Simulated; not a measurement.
# V_C (0) in a 54-atom cell of SiC (F-43m), part 2 of 2

Aim: the structure, spin and electronic states of V_C in SiC (F-43m) with charge 0. The model is a cell of 54 host atoms with 1 C taken out.

Plane-wave PAW DFT, r2SCAN; relaxation and single points of a defect supercell.

So far: The starting structure; Relaxing the atoms, r2SCAN.

## (3) Levels and charges at this geometry

Level of this step: plane-wave PAW DFT, r2SCAN; single point of a neutral defect supercell on the structure relaxed with r2SCAN; PAW set soft_1.

This run also reports how far each state near the gap is spread.

The input, q0.point/input.yaml:

```yaml
crystal:
  checkpoint: "../q0.relax.run"
  host: checkpoint
basis:
  ecutwfc: 500
  xc_grid: 2
hamiltonian:
  xc: r2scan
  pseudopotentials: { kind: paw, paw: { folder: soft_1 } }
kpoints:
  mp_grid: { grid: [2, 2, 2], shift: [0.5, 0.5, 0.5] }
scf:
  occupations: { method: fixed }
  max_iter: 100
output:
  forces: true
  eigenvalues: true
  charged_corrections:
    epsilon: 7.06
    static_epsilon: 10.43
    defect_position: [0.416667, 0.416667, 0.416667]
  eigenstates: { localisation: true }
  populations: true
  band_densities: [{ bands: [v1, v1] }, { bands: [c1, c1] }]
  write_density: true
  write_potential: true
  volumetric_format: npy
  elf: true
checkpoint:
  read: "../q0.relax.run"
  write: "../q0.point.run"
  compress: false
  write_wavefunctions: false
  write_every: 100000
```

Run with:

```sh
$ dft run input.yaml --threads 4 --pin off --max-ram 7536MiB --backend cpu --events-out ev --progress --plain --runs-dir out
```

Numbers of over 12 decimals in the logs are rounded to 6 here.

Output:

```text
[...]
crystal.checkpoint: the structure is that of <dir>, a `relax` run, at its step 14: its result, under r2scan at a charge of 0 e; 53 atoms read, 0 with a starting moment; crystal.structure_sha256 for this input is
[...]
Crystal: 53 atoms, lattice volume = 558.142 Å³
Basis set: ecut = 500 eV, 14163 PW (Γ), exchange–correlation on 144×144×144 points (8 copies of the dense FFT grid, shifted against one another)
Bands: 159, of which v1, the nominal top of the filled ones, is band 106 counted from 1 (105 counted from 0)
Symmetry: 1 space group operations
[...]
k-points: 4 of 8 (time reversal used)
[...]
SCF iter   1: F=—  HF=-23809.240739 eV  |F-HF|=—  |Δ(HF+E_count)|=         —  Δρ=6.02e-7  dr2=1.70e-9  dr2_τ=6.79e-11  ethr=2.54e-12  ⟨swp⟩=3.0  Hψ=1489  notcnv=0
[...]
SCF iter   2: F=-23809.240739 eV  HF=-23809.240739 eV  |F-HF|=5.64e-10  |Δ(HF+E_count)|=  8.91e-10  Δρ=3.92e-7  dr2=7.16e-10  dr2_τ=1.11e-11  ethr=1.00e-12  ⟨swp⟩=7.0  Hψ=2940  notcnv=0
SCF 1 converged in 2 iterations: F = -23809.240739 eV  dr2 = 7.16e-10
[...]
SCF converged after 2 iterations
Free energy (F): -23809.240739 eV
[...]
Internal energy: -23809.240739 eV  (E = F + TS)
E sigma→0 (E₀):  -23809.240739 eV
Fermi energy:    10.849993 eV
[...]
--- Forces (eV/Å), atoms counted from 1 ---
  atom   1  Si     0.00197138     0.00428195     0.00692342
  atom   2  C     -0.00168435    -0.00116844    -0.00178254
  [... 13 atoms left out ...]
  atom  16  C     -0.00229690    -0.00228113     0.00988532
  [... 9 atoms left out ...]
  atom  26  C      0.00636115     0.00803256    -0.01438602
  atom  27  Si    -0.00254621    -0.00293823     0.00223310
  atom  28  Si     0.00027563     0.00459990     0.00031452
  atom  29  C      0.00514184     0.00151183    -0.00507824
  [... 1 atom left out ...]
  atom  31  C     -0.01417400    -0.00585770     0.00306232
  atom  32  Si     0.00727862     0.01528433    -0.00870083
  atom  33  C     -0.00039034    -0.00689549     0.00390840
  [... 5 atoms left out ...]
  atom  39  C     -0.00548007    -0.00362292     0.00848821
  [... 4 atoms left out ...]
  atom  44  Si     0.01610084     0.01049501    -0.00800549
  [... 9 atoms left out ...]
  max |Σ_I F_I| component: 2.12e-3 eV/Å
--- Band table (eV) ---
[...]
[... further k-points left out ...]
--- Löwdin populations: 53 sites ---
  site symbol       q [e]
     0     Si      2.9474
     1      C      4.9714
  [... 13 atoms left out ...]
    15      C      4.9241
  [... 9 atoms left out ...]
    25      C      4.9224
    26     Si      3.2613
    27     Si      3.2659
    28      C      4.9234
  [... 1 atom left out ...]
    30      C      4.9565
    31     Si      3.2720
    32      C      4.9613
  [... 5 atoms left out ...]
    38      C      4.9241
  [... 4 atoms left out ...]
    43     Si      3.2721
  [... 9 atoms left out ...]
  spilling = 0.010268 (of n_electrons = 212.000000)
--- Band densities, each state counted as filled ---
  window                                       electrons  max residual (eV)  cut levels
  bands: [v1, v1]                               2.000000             1.1e-9           0
  bands: [c1, c1]                               2.000000             1.1e-5           0
```

It took 31 s on 4 threads of Intel Xeon Platinum 8175M at 2.50GHz (Skylake/Cascade Lake), shared host; peak memory 2.4 GiB; 1.9 min of CPU time.

From eigenstates.tsv, first k-point; energies on the run's zero. The participation number counts the atoms that a state is spread over, of 53; bands count from 0.

| spin | band | energy (eV) | occupation | participation | largest share on | share |
| --- | --- | --- | --- | --- | --- | --- |
| both | 100 | 8.419 | 2.00 | 36.9 | C53 | 0.05 |
| both | 101 | 8.493 | 2.00 | 36.6 | C53 | 0.05 |
| both | 102 | 8.571 | 2.00 | 35.0 | C53 | 0.05 |
| both | 103 | 8.981 | 2.00 | 33.3 | C18 | 0.05 |
| both | 104 | 9.002 | 2.00 | 34.6 | C14 | 0.05 |
| both | 105 | 10.850 | 2.00 | 11.9 | Si27 | 0.18 |
| both | 106 | 11.835 | 0.00 | 19.9 | Si28 | 0.15 |
| both | 107 | 12.050 | 0.00 | 34.4 | Si28 | 0.09 |
| both | 108 | 12.143 | 0.00 | 45.7 | Si32 | 0.04 |
| both | 109 | 12.315 | 0.00 | 42.8 | Si27 | 0.07 |
| both | 110 | 12.406 | 0.00 | 14.4 | Si32 | 0.16 |

Under r2SCAN at the first k-point of a 2×2×2 shifted mesh, the highest filled state is spread over 12 of 53 atoms, and the lowest empty one, 0.99 eV above it, is spread over 20 of 53 atoms.

Valence electrons by atom (Löwdin), nearest atoms first, with the excess over far atoms of the same element, which can also hold differences between inequivalent host sites (the log counts sites from 0):

| atom | distance from the centre (Å) | electrons | excess |
| --- | --- | --- | --- |
| Si32 | 1.85 | 3.272 | 0.323 |
| Si28 | 1.85 | 3.266 | 0.317 |
| Si44 | 1.85 | 3.272 | 0.324 |
| Si27 | 1.86 | 3.261 | 0.313 |
| C29 | 2.99 | 4.923 | -0.048 |
| C16 | 2.99 | 4.924 | -0.047 |
| C26 | 2.99 | 4.922 | -0.049 |
| C39 | 3.00 | 4.924 | -0.047 |

Smooth density of the highest filled band in the ac plane at fractional y = 0.417, through the centre, with atoms of C and Si within 0.45 Å of it.

Ten steps, logarithmic in the rise over the least value, from '_' (0.00 Å⁻³) to '@' (0.13 Å⁻³), each cell a mean:
```
::..__________....::::..........______..--++++**++==
==--..________..::::::..________________::--==++++++
++==::________..::::::..__________________..::==++**
**++--....____..::::::..____________....____..::==++
**##==----::__..::----::..________..::::..______::==
==++****++--....::====----::..____..::::....______..
..==##%%##==::__..--======--::____..::::..________..
::--++****==::::::::::------::..____......______..::
------------==++====::....::..__________________..::
----..__::++**####**==..__________________________::
::--::..--**##%%%%##++::....____........::..........
::====::--**##%%%%##++::----::..--==::::==--::::::::
++++****--++##%%%%**==--++++++----++**==**++==--==++
######%%++==##%%%%**==--**##%%**--**%%######**++++**
####**####==++##%%##==--**%%@@%%**==##%%**##****++**
**++==++**++--++**##++--**%%@@@@%%==++**++==++++++++
====--::====--::==++==::==##@@@@%%++--==++--::----==
::::......::::..::==--::::++##%%##++::--==--......::
....______..____..::::....::==++++----====--::______
________________..--::..____..::::==****==--::..____
____....________::------::..____::++####++--..______
__......______..::----====::____::++####++--..______
__..::....____..::------==--::__..::--==****==--..__
..........____..::::::::::::::..____..--**##**++==::
```
Columns run along a (9.2 Å), rows up along c (9.2 Å). Atoms in or near the plane, at fractional coordinates: C at (0.08, 0.08), C at (0.08, 0.42), C at (0.08, 0.75), C at (0.41, 0.10), C at (0.41, 0.74), C at (0.75, 0.08), Si at (0.66, 0.32), C at (0.75, 0.42), C at (0.74, 0.75).

Smooth density of the lowest empty band in the ac plane at fractional y = 0.417, through the centre, with atoms of C and Si within 0.45 Å of it.

Values in Å⁻³, 13 rows by 16 columns, each cell a mean:
```
0.002 0.000 0.000 0.001 0.005 0.015 0.018 0.009 0.003 0.002 0.002 0.002 0.001 0.004 0.006 0.006
0.007 0.002 0.001 0.001 0.002 0.007 0.013 0.009 0.004 0.002 0.001 0.001 0.001 0.001 0.002 0.006
0.014 0.008 0.002 0.002 0.004 0.011 0.018 0.010 0.002 0.001 0.000 0.002 0.003 0.001 0.001 0.004
0.005 0.012 0.011 0.003 0.002 0.007 0.018 0.009 0.003 0.001 0.001 0.001 0.003 0.003 0.001 0.002
0.002 0.003 0.003 0.006 0.017 0.017 0.008 0.005 0.003 0.003 0.003 0.001 0.001 0.001 0.002 0.002
0.002 0.001 0.001 0.005 0.024 0.042 0.030 0.010 0.002 0.002 0.003 0.002 0.001 0.001 0.001 0.002
0.006 0.008 0.002 0.005 0.011 0.015 0.017 0.015 0.011 0.004 0.003 0.006 0.004 0.003 0.003 0.004
0.015 0.016 0.012 0.007 0.028 0.027 0.008 0.007 0.024 0.021 0.005 0.014 0.015 0.013 0.007 0.007
0.006 0.005 0.006 0.005 0.026 0.056 0.039 0.016 0.028 0.032 0.009 0.005 0.008 0.007 0.006 0.006
0.001 0.001 0.001 0.002 0.004 0.015 0.025 0.018 0.017 0.021 0.008 0.003 0.003 0.002 0.001 0.001
0.001 0.001 0.001 0.001 0.004 0.011 0.012 0.004 0.004 0.004 0.003 0.006 0.004 0.001 0.001 0.001
0.003 0.002 0.001 0.000 0.002 0.011 0.024 0.015 0.004 0.001 0.003 0.013 0.009 0.003 0.001 0.001
0.001 0.001 0.001 0.002 0.005 0.008 0.013 0.008 0.004 0.003 0.003 0.005 0.011 0.012 0.006 0.002
```
Columns run along a (9.2 Å), rows up along c (9.2 Å). Atoms in or near the plane, at fractional coordinates: C at (0.08, 0.08), C at (0.08, 0.42), C at (0.08, 0.75), C at (0.41, 0.10), C at (0.41, 0.74), C at (0.75, 0.08), Si at (0.66, 0.32), C at (0.75, 0.42), C at (0.74, 0.75).

Valence density in the ac plane at fractional y = 0.417, through the centre, with atoms of C and Si within 0.45 Å of it. It is the smooth field of the valence electrons, not physical close to the nuclei.

Ten even steps from '0' (0.1 e/Å³) to '9' (1.7 e/Å³), each cell a mean:
```
12222221111111111122222211
11100011111000011111000111
32100001222000002332000012
55310001344200002464200002
79841001378520002599520012
79984101379862112599952112
58996311269995212479974212
34665321235775311245654211
12222221122222211122222211
11100111111100111111000111
32100001110000001332000012
56310000000000001465200012
79841000000000001489620013
79984211000000012489962112
58996311100001112379985212
34665321110001111245664311
12222111110000111112222211
11100001221000011111100111
32100001232100002332100012
55310001355310001454200002
69841001379731001489520002
69984111379973111489962112
48997311258985311379984212
24665421124454311246764311
```
Columns run along a (9.2 Å), rows up along c (9.2 Å). Atoms in or near the plane, at fractional coordinates: C at (0.08, 0.08), C at (0.08, 0.42), C at (0.08, 0.75), C at (0.41, 0.10), C at (0.41, 0.74), C at (0.75, 0.08), Si at (0.66, 0.32), C at (0.75, 0.42), C at (0.74, 0.75).

## (4) Results

```yaml
charge: 0
total_moment: none, the run has no spin polarisation
energy_gained_in_the_first_finished_relaxation_of_this_state_as_set_up: 1.91 eV, from the randomly displaced start
largest_displacement_from_the_ideal_sites: 0.19 Å
atoms_nearest_to_the_centre: Si 1.85, Si 1.85, Si 1.85, Si 1.86, C 2.99, C 2.99, C 2.99, C 3.00 Å
highest_filled_state_at_the_first_k_point: spread over 12 of 53 atoms
lowest_empty_state_at_the_first_k_point: 0.99 eV above it, spread over 20 of 53 atoms
```

**Reading.** At charge 0 the cell relaxes by 1.91 eV from its start (a figure that depends in part on that start) in its first finished relaxation; after the last one (r2SCAN) atoms stand up to 0.19 Å from the ideal sites; at the first k-point the highest filled state is spread over 12 of 53 atoms and the lowest empty one lies 0.99 eV above it. place-levels (r2SCAN) holds charge 0 at 0 μB (lowest) and 2 μB (0.13 eV over the lowest), and puts (+1/0) at 1.69 eV and (0/−2) at 2.16 eV (with band filling) above the valence top, with a gap of 1.71 eV. The energy fell by 1.908 eV from the randomly displaced start; against the sites as typed, Si28 ends farthest off, by 0.19 Å, once the mean shift is taken out. Keep in mind: r2SCAN makes the gap too small and tends to spread out bound carriers.

[Logs are printed without paths, hosts, clocks, repeated set-up lines and the standing remarks that a program may print on its own settings, such as how far it seeks lower states.]

[Hosts, paths, dates, database ids (printed as entryN), source tags and the programs' standing remarks are cut or masked in the printed files.]

[A defect's name tells the site on which it was built; relaxed atoms can leave that site.]

[For some hosts the program warned that the k-mesh of the response run may be too coarse for force constants and the static dielectric constant; such warnings are not shown here.]
